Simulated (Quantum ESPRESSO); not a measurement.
# Mg: heat capacity C_V against temperature, fitted and tested on a withheld row

This is not the structure that Mg takes at ambient pressure and room temperature (hexagonal, No. 194); it is a model or a phase of other conditions.

System: Mg, 1 Mg in the cell, space group Fm-3m. Cell as run: a = 3.139, b = 3.139, c = 3.139 Å, angles 60.0, 60.0, 60.0°, 1 atoms. From the study “Mg (Fm-3m): from the cell to the phonon bands”.

Method: DFT LDA, scalar-relativistic, plane waves, PseudoDojo norm-conserving pseudopotentials (Quantum ESPRESSO 7.5). Settings shared by all rows: cutoff 92 Ry, 16×16×16 k-mesh, Marzari-Vanderbilt occupations, smearing width 0.02 Ry, 4×4×4 q-mesh, acoustic sum rule “simple”, DOS mesh 18×18×18. These are harmonic frequencies at zero temperature: anharmonic shifts and linewidths and thermal expansion are left out. The structure comes from a database and need not be the phase that is stable at ambient conditions.

Harmonic thermodynamic functions per atom, summed over the density of states scaled to three modes an atom; melting is ignored.

Computed values, one withheld:

```csv
temperature (K),heat capacity C_V (J/mol-atom/K)
0,0.00
50,5.74
100,15.55
200,21.93
300,?
400,24.13
500,24.42
600,24.58
700,24.68
800,24.74
900,24.78
1000,24.81
```

Q: Choose a law, fit it, and give the withheld heat capacity C_V (temperature = 300 K).

**Law.** At high temperature the harmonic heat capacity approaches 3R as C_V = 3R (1 − Θ²/20T² + b/T⁴), a parabola in 1/T², with Θ the second-moment Debye temperature. Only rows above 0.85 × 3R are used. In symbols, C_V = c0 + c1 w + c2 w², w = 10⁴/T², with heat capacity C_V in J/mol-atom/K.

**Fit.** Least squares on 8 rows gives c0 = 24.9462, c1 = -13.3592 and c2 = 5.1773.

```csv
temperature (K),w,computed,fit,computed − fit
200,0.25,21.93,21.930,0.000
400,0.0625,24.13,24.131,-0.001
500,0.04,24.42,24.420,0.000
600,0.027778,24.58,24.579,0.001
700,0.020408,24.68,24.676,0.004
800,0.015625,24.74,24.739,0.001
900,0.012346,24.78,24.782,-0.002
1000,0.01,24.81,24.813,-0.003
```

The intercept, 24.95, stands against 3R = 24.94 J/(mol K). From the linear term, Θ = √(−20 × 10⁴ c1 / c0) = 327 K.

**Prediction.** At temperature = 300 K, w = 0.11111, so the law predicts 23.526 J/mol-atom/K. The computed value is 23.53 J/mol-atom/K, within one unit of its last digit of the prediction. The row lies between fitted rows, so this is an interpolation. The miss is of the size of the rounding of the printed values.

Measured cost of this study's runs, whether or not they are used above (LDA, Mg, 1 atom, k-mesh 16×16×16, cutoff 92 Ry), on shared hosts:

| program | run | q-mesh | hardware | wall time |
| --- | --- | --- | --- | --- |
| Quantum ESPRESSO's pw.x | SCF | – | 4 MPI ranks of Intel Xeon Platinum 8488C (Sapphire Rapids) | 12 s |
| Quantum ESPRESSO's ph.x | phonons by linear response | 4×4×4 | 4 MPI ranks of Intel Xeon Platinum 8488C (Sapphire Rapids) | 49 min |
| Quantum ESPRESSO's matdyn.x | phonon density of states | 4×4×4 | 1 thread of Intel Xeon Platinum 8488C (Sapphire Rapids) | 4.2 s |

Each time is that of one step. Some steps read the files of earlier runs, which need not all be listed here.

[Host names and launcher messages were left out of these logs when they were recorded.]

[Logs are printed without paths, hosts, clocks, repeated set-up lines and the standing remarks that a program may print on its own settings, such as how far it seeks lower states.]

[Hosts, paths, dates, database ids (printed as entryN), source tags and the programs' standing remarks are cut or masked in the printed files.]
